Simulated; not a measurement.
## MgTe: spin Hall conductivity from Wannier functions

How well does MgTe turn a charge current into a spin current?

Calculated with an electronic-structure code; PBE, plane waves, spinors with spin–orbit coupling; Wannier interpolation.

## Step 1: The structure

The structure is cubic, space group Fm-3m (No. 225). Conventional cell: a = 5.945 Å, b = 5.945 Å, c = 5.945 Å, α = 90.00°, β = 90.00°, γ = 90.00°. Mg has 6 Te at 2.97 Å nearest. Nearest to Te lie 6 Mg at 2.97 Å. Farther neighbours and most contacts between anions are not listed.

The cell is taken from the Materials Project. The cell comes from a database of computed structures and need not be a phase that has been made.

## Step 2: The state with spin–orbit coupling

A spin Hall current needs spin–orbit coupling here, so the states are spinors from the start. The run fixes the density and the energy scale for the windows of the Wannier step. A path through the zone is solved too, as a test for the model.

input.yaml

```yaml
crystal:
  lattice:
    - [0.0, 2.97239522, 2.97239522]
    - [2.97239522, 0.0, 2.97239522]
    - [2.97239522, 2.97239522, 0.0]
  atoms:
    - { symbol: Mg, position: [0.0, 0.0, 0.0] }
    - { symbol: Te, position: [0.5, 0.5, 0.5] }
kpoints:
  mp_grid: { grid: [6, 6, 6] }
  band_path:
    path:
      - [0.0, 0.0, 0.0]
      - [0.5, 0.0, 0.5]
      - [0.625, 0.25, 0.625]
      - [0.375, 0.375, 0.75]
      - [0.0, 0.0, 0.0]
      - [0.5, 0.5, 0.5]
    npoints: 15
scf:
  occupations: { method: fermi_dirac, width: 0.05 }
  n_extra_bands: 2
  max_iter: 120
hamiltonian:
  xc: pbe
magnetization:
  noncollinear: true
  spin_orbit: true
output:
  write_bands: true
  eigenvalues: true
checkpoint:
  write: ck
```

Started as:

```console
$ dft run input.yaml --threads 2 --pin off --max-ram 5120MiB --backend cpu --events-out ev --progress --plain --runs-dir out
```

Numbers of over 12 decimals in the logs are rounded to 6 here.

What it wrote:

```text
scf.n_extra_bands = 2 over 26 filled bands (N_el = 26.0): the run solves 28 bands
Engine: dft, aarch64-unknown-linux-gnu
Pseudopotentials: kind: paw_fr
Pseudopotential: Mg, paw_fr, valence charge 10, recommended cutoff 420 eV (normal), Mg.paw#standard-fr
Pseudopotential: Te, paw_fr, valence charge 16, recommended cutoff 420 eV (normal), Te.paw#standard-fr
Functional definition: PBE
  parameter kappa = 0.804
  parameter beta = 0.066725
  exchange = pbe_x(kappa = kappa, mu = beta*pi^2/3)
  correlation = pbe_c(beta = beta)
non-collinear run that drives no moment, with spin-orbit: no starting moment large enough to seed its density (crystal.atoms[].spin), no starting occupations that ask for one, no magnetisation constraint and no magnetic field, so the semilocal B_xc is pinned to zero
Crystal: 2 atoms, lattice volume = 52.523 Å³
Basis set: ecut = 420 eV, 965 PW (Γ)
Bands: 28, of which v1, the nominal top of the filled ones, is band 26 counted from 1 (25 counted from 0)
Symmetry: 48 space group operations + 48 with time reversal
Magnetic group: BNS 225.117 (UNI 1619), of the structure as read, at distance tolerance 3.7e-5 Å
k-points: 16 of 216
Projection manifold: j_resolved (fully-relativistic pseudo-atomic orbitals)
Non-local potential: Mg, projectors of the file, l = 0: 3, l = 1: 4, l = 2: 2
Non-local potential: Te, projectors of the file, l = 0: 2, l = 1: 4, l = 2: 4, l = 3: 4
PAW form: soft (Blöchl's): semilocal exchange-correlation on the pseudo side does not see the compensation charge
PAW one-centre angular grid: Mg, 110 points (default); XC on 96 Gauss nodes
PAW one-centre angular grid: Te, 590 points (default); XC on 64 Gauss nodes
Initial density: superposition of atomic densities (chi_scale 0.1, normalization cell, long waves kept (reshape's long-wave potential 0.00 eV rms))
Initial wavefunctions: pseudopotential atomic-orbital guess
Functional: x = pbe(κ = 0.804, μ = 0.219515), c = pbe(β = 0.066725)
SCF iter   1: F=—  HF=-8908.140882 eV  |F-HF|=—  |Δ(HF+E_count)|=         —  Δρ=2.80e-2  dr2=2.23e-1  dr2_m=0.00e0 (ungated)  ethr=3.10e-3  |M|=0.00e0 ∫|m|=0.00e0 μB  |m|>n=0.0e0 m-floor=0.0e0 τ_xc=0.0e0  β_m=0.30  ⟨swp⟩=9.9  Hψ=1285  notcnv=0
preconditioner: auto → Kerker (q_TF=auto, 2.427 Å⁻¹)  [metal: Δε(μ)=0.033 eV  Ē_g=7.010 eV  σ=0.050 eV  W_gap=0.16  n_scr=14 (ndim 8)  ℏωp=14.5 eV  f_vac=0.000  D(μ)=0.31/eV (n_scr^D=0)]
spin=Noncollinear: Kerker preconditioning applied to the charge; magnetization (m_x, m_y, m_z) channels mix plain (no charge-response kernel on spin).
SCF iter   2: F=—  HF=-8908.120005 eV  |F-HF|=—  |Δ(HF+E_count)|=   2.09e-2  Δρ=2.02e-2  dr2=1.20e-1  dr2_m=0.00e0 (ungated)  ethr=8.59e-4  |M|=0.00e0 ∫|m|=0.00e0 μB  |m|>n=0.0e0 m-floor=0.0e0 τ_xc=0.0e0  β_m=0.64  ⟨swp⟩=1.9  Hψ=303  notcnv=0
SCF iter   3: F=—  HF=-8908.127286 eV  |F-HF|=—  |Δ(HF+E_count)|=   7.28e-3  Δρ=3.76e-3  dr2=6.92e-3  dr2_m=0.00e0 (ungated)  ethr=4.62e-4  |M|=0.00e0 ∫|m|=0.00e0 μB  |m|>n=0.0e0 m-floor=0.0e0 τ_xc=0.0e0  β_m=0.81  ⟨swp⟩=2.2  Hψ=436  notcnv=0
SCF iter   4: F=—  HF=-8908.130521 eV  |F-HF|=—  |Δ(HF+E_count)|=   3.24e-3  Δρ=9.27e-4  dr2=6.27e-4  dr2_m=0.00e0 (ungated)  ethr=2.66e-5  |M|=0.00e0 ∫|m|=0.00e0 μB  |m|>n=0.0e0 m-floor=0.0e0 τ_xc=0.0e0  β_m=0.91  ⟨swp⟩=2.0  Hψ=303  notcnv=0
SCF iter   5: F=—  HF=-8908.130554 eV  |F-HF|=—  |Δ(HF+E_count)|=   3.29e-5  Δρ=3.53e-4  dr2=9.09e-5  dr2_m=0.00e0 (ungated)  ethr=2.41e-6  |M|=0.00e0 ∫|m|=0.00e0 μB  |m|>n=0.0e0 m-floor=0.0e0 τ_xc=0.0e0  β_m=0.84  ⟨swp⟩=2.0  Hψ=417  notcnv=0
SCF iter   6: F=—  HF=-8908.130536 eV  |F-HF|=—  |Δ(HF+E_count)|=   1.76e-5  Δρ=1.07e-4  dr2=3.41e-6  dr2_m=0.00e0 (ungated)  ethr=3.50e-7  |M|=0.00e0 ∫|m|=0.00e0 μB  |m|>n=0.0e0 m-floor=0.0e0 τ_xc=0.0e0  β_m=0.92  ⟨swp⟩=2.1  Hψ=365  notcnv=0
SCF iter   7: F=—  HF=-8908.130539 eV  |F-HF|=—  |Δ(HF+E_count)|=   2.93e-6  Δρ=2.06e-5  dr2=2.12e-7  dr2_m=0.00e0 (ungated)  ethr=1.31e-8  |M|=0.00e0 ∫|m|=0.00e0 μB  |m|>n=0.0e0 m-floor=0.0e0 τ_xc=0.0e0  β_m=0.96  ⟨swp⟩=2.0  Hψ=393  notcnv=0
SCF iter   8: F=-8908.130539 eV  HF=-8908.130539 eV  |F-HF|=9.38e-9  |Δ(HF+E_count)|=   2.21e-7  Δρ=4.22e-6  dr2=8.02e-9  dr2_m=0.00e0 (ungated)  ethr=3.85e-10  |M|=0.00e0 ∫|m|=0.00e0 μB  |m|>n=0.0e0 m-floor=0.0e0 τ_xc=0.0e0  ⟨swp⟩=4.2  Hψ=747  notcnv=0
SCF 1 converged in 8 iterations: F = -8908.130539 eV  dr2 = 8.02e-9
  greatest PAW one-centre occupation: 1.000 electrons in one spin orbital (limit 2), on the Mg atom at site 0 (counted from 0), in its partial waves of l = 0
NSCF: frozen V_eff on 76 k-points
SCF converged after 8 iterations
Magnetization: |M| = 0.0000 μB,  M = (+0.0000, +0.0000, +0.0000) μB
Absolute magnetization: 0.0000 μB (∫|m|)
  site 0: m = (+0.0000, +0.0000, +0.0000) μB, |m| = 0.0000 μB  (R = 1.23 Å)
  site 1: m = (+0.0000, +0.0000, +0.0000) μB, |m| = 0.0000 μB  (R = 1.23 Å)
Free energy (F): -8908.130539 eV
Harris-Foulkes:  -8908.130539 eV  (|F-HF|=9.38e-9)
Internal energy: -8908.129363 eV  (E = F + TS)
E sigma→0 (E₀):  -8908.129951 eV
Entropy (-TS):   -0.001177 eV (-0.588 meV/atom)
Fermi energy:    8.058177 eV
--- Per-component energies (eV) ---
  E_band       = -599.973623
  E_kinetic    = 257.519186
  E_local      = -2788.679111  (includes V_loc(G=0)·N_el)
  E_nonlocal   = -213.939373
  E_hartree    = 1349.073696
  E_xc         = -153.944705
  E_vxc        = -142.439029  (∫ρ·V_xc dr)
  E_paw        = -4959.031043  (= ΣΔE_a)
  E_vpaw       = -410.584135  (= ΣTr[D̂ρ^β])
  E_aug_tail   = -0.000232  (compensation charges beyond the density's cutoff)
  E_ewald      = -2399.127781
  E_smearing   = -0.001177  (= −TS)
  E_closure    = -0.000000  (closes the sum)
  Σ components = -8908.130539   (vs F -8908.130539, Δ=0.00e0)
--- Band table (eV; the first three rows and the last of 16) ---
  k-point 0: bands = [... 22 lower, 7.9796, 7.9796, 7.9796, 7.9796, 9.9001, 9.9001]
  k-point 1: bands = [... 22 lower, 7.2937, 7.2937, 7.8211, 7.8211, 11.0413, 11.0413]
  k-point 2: bands = [... 22 lower, 6.9993, 6.9993, 7.5598, 7.5598, 11.0358, 11.0358]
  k-point 15: bands = [... 22 lower, 4.9583, 4.9583, 5.2510, 5.2510, 9.9948, 9.9948]
```

Wall time 7.9 s (2 threads of Arm Neoverse V2, shared host); peak memory 0.4 GiB.

In the SCF lines HF is the Harris–Foulkes energy and dr2 the Hartree energy of the density residual, in eV; the loop may stop once dr2 is under the threshold and the program's other checks hold. Hψ counts applications of the Hamiltonian.

This step gave:

| Item | Value |
| --- | --- |
| Fermi energy | 8.058 eV |
| gap, the smaller of mesh and path | 0.17 eV |

Electronic bands along the path, in eV, zero at the Fermi level; v1 is the highest filled band, c1 the lowest empty one:

| point | v4 | v3 | v2 | v1 | c1 | c2 |
| --- | --- | --- | --- | --- | --- | --- |
| Γ | -0.08 | -0.08 | -0.08 | -0.08 | 1.84 | 1.84 |
| 0.47 of the way | -1.55 | -1.55 | -1.12 | -1.12 | 2.52 | 2.52 |
| X | -2.38 | -2.38 | -1.97 | -1.97 | 0.09 | 0.09 |
| 0.47 of the way | -2.80 | -2.80 | -2.05 | -2.05 | 0.58 | 0.58 |
| U | -3.69 | -3.69 | -1.80 | -1.80 | 1.38 | 1.38 |
| 0.47 of the way | -3.32 | -3.32 | -2.39 | -2.39 | 2.81 | 2.81 |
| K | -3.69 | -3.69 | -1.80 | -1.80 | 1.38 | 1.38 |
| 0.47 of the way | -2.15 | -2.15 | -0.61 | -0.61 | 3.81 | 3.81 |
| Γ | -0.08 | -0.08 | -0.08 | -0.08 | 1.84 | 1.84 |
| 0.53 of the way | -0.96 | -0.96 | -0.40 | -0.40 | 3.08 | 3.08 |
| L | -1.17 | -1.17 | -0.61 | -0.61 | 2.83 | 2.83 |

The electronic bands as a text plot (rows in eV):

```
    3.9 |                                   +++
    3.5 |    +                             +   +
    3.1 |   + +                           +     +       ++++++
    2.7 |  +   +                ++       +       +     +      +++
    2.3 | +                    +  +     +         +   +
    1.9 |+      +             +    +   +           +++
    1.5 |        +          ++      +++
    1.2 |         +        +
    0.8 |          +      +
    0.4 |           ++  ++
    0.0 |*            ++                         *******
   -0.4 | ***                                **** **  * *******
   -0.8 |  ****                           ***   **     *****   **
   -1.2 |**  * **                       **     *  *****     *****
   -1.6 |  *  *****                   **      *  *
   -1.9 |   **   **************    ***       *  *      *
   -2.3 |     *    ******      ****        **           *
   -2.7 |      *         *                *    *         *
   -3.1 |       *         *              *    *           *
   -3.5 |        *         * *******   **    *             *
   -3.9 |         **        *       ***    **
   -4.3 |           ***  ******************                 *
   -4.6 |              **                                    *
   -5.0 |                                                     ***
         Γ             X    U        K              Γ           L
```

The run, held to time reversal, converged; its Fermi energy lies at 8.06 eV on this program's zero.

## Step 3: Wannier functions

Hall sums need up to millions of k-points, far too many to solve directly. Wannier functions carry the Hamiltonian from a coarse mesh to any point. States in the frozen window are kept exactly on the mesh, and the wide outer window gives the s and p orbitals states to project on.

Trial orbitals: Te 5s and Te 5p (8 spinor functions). The windows are counted from the Fermi energy of the run before: outer to 10.0 eV above it, frozen to -3.2 eV.

input.yaml, the sections that differ from step 2:

```yaml
kpoints:
  mp_grid: { grid: [6, 6, 6] }
checkpoint:
  read: ck
output:
  wannier:
    kmesh: [4, 4, 4]
    projections: [{ species: Te, l: s, shell: 5 }, { species: Te, l: p, shell: 5 }]
    seedname: w
    disentanglement: { window: [-3.87, 18.06], frozen_window: [-3.87, 4.9] }
# crystal, scf, hamiltonian, magnetization: as in step 2
```

What it wrote:

```text
[...]
Crystal: 2 atoms, lattice volume = 52.523 Å³
Basis set: ecut = 420 eV, 965 PW (Γ)
Bands: 28, of which v1, the nominal top of the filled ones, is band 26 counted from 1 (25 counted from 0)
[... 1 set-up line left out ...]
[...]
k-points: 16 of 216
Projection manifold: j_resolved (fully-relativistic pseudo-atomic orbitals)
[...]
Stability of the state it starts from, as read at its close in the noncollinear treatment: not read negative (Ritz values of 1 − χ₀K, real part plus size of imaginary part, from 0.95 to 1.1, by its mixing steps under the symmetry group of the SCF that read it)
[...]
iter 1 solved again at ethr=5.06e-8 eV; its pass at ethr=3.10e-3 eV (dr2=1.32e-5 eV) is discarded
[...]
SCF iter   2: F=-8908.130539 eV  HF=-8908.130539 eV  |F-HF|=5.31e-9  |Δ(HF+E_count)|=   6.35e-9  Δρ=2.94e-6  dr2=3.94e-9  dr2_m=0.00e0 (ungated)  ethr=2.92e-11  |M|=0.00e0 ∫|m|=0.00e0 μB  |m|>n=0.0e0 m-floor=0.0e0 τ_xc=0.0e0  ⟨swp⟩=4.4  Hψ=816  notcnv=0
SCF 1 converged in 2 iterations: F = -8908.130539 eV  dr2 = 3.94e-9
[...]
NSCF: frozen V_eff on 11 k-points
the Wannier pass solved 11 of the 64 points of its mesh, and has the states at the others by symmetry: states obtained by the crystal's operations at points that were solved too leave a residual of 3.66e-13 eV (read by the count's bands and the next), within 6.67e-6 eV
[...]
SCF converged after 2 iterations
Magnetization: |M| = 0.0000 μB,  M = (+0.0000, +0.0000, +0.0000) μB
Absolute magnetization: 0.0000 μB (∫|m|)
  site 0: m = (+0.0000, +0.0000, +0.0000) μB, |m| = 0.0000 μB  (R = 1.23 Å)
  site 1: m = (+0.0000, +0.0000, +0.0000) μB, |m| = 0.0000 μB  (R = 1.23 Å)
Free energy (F): -8908.130539 eV
[...]
Internal energy: -8908.129363 eV  (E = F + TS)
E sigma→0 (E₀):  -8908.129951 eV
Entropy (-TS):   -0.001177 eV (-0.588 meV/atom)
Fermi energy:    8.058178 eV
[...]
--- Band table (eV; the first three rows and the last of 16) ---
  k-point 0: bands = [... 22 lower, 7.9796, 7.9796, 7.9796, 7.9796, 9.9001, 9.9001]
  k-point 1: bands = [... 22 lower, 7.2937, 7.2937, 7.8211, 7.8211, 11.0413, 11.0413]
  k-point 2: bands = [... 22 lower, 6.9993, 6.9993, 7.5598, 7.5598, 11.0358, 11.0358]
  k-point 15: bands = [... 22 lower, 4.9583, 4.9583, 5.2510, 5.2510, 9.9948, 9.9948]
```

Run time: 14 s. Hardware: 2 threads; peak memory 0.46 GiB; 27 s of CPU time.

The run wrote the overlaps, projections and energies for the next step.

## Step 4: Outcome

```
Hall conductivities : none obtained
```

In words: No Hall value is taken from this chain: it ended before the sums over the zone.

[Logs and program files are shortened in this print: banners, set-up blocks, solver, clock and traceback lines can be left out without a mark of their own.]

[Logs are printed without paths, hosts, clocks, repeated set-up lines and the standing remarks that a program may print on its own settings, such as how far it seeks lower states.]

[Hosts, paths, dates, database ids (printed as entryN), source tags and the programs' standing remarks are cut or masked in the printed files.]

[Where a cell is said to come from a database of computed structures, the database is the Materials Project.]

[Lattice constants of own cells that a recipe calls measured were typed without a cited source.]
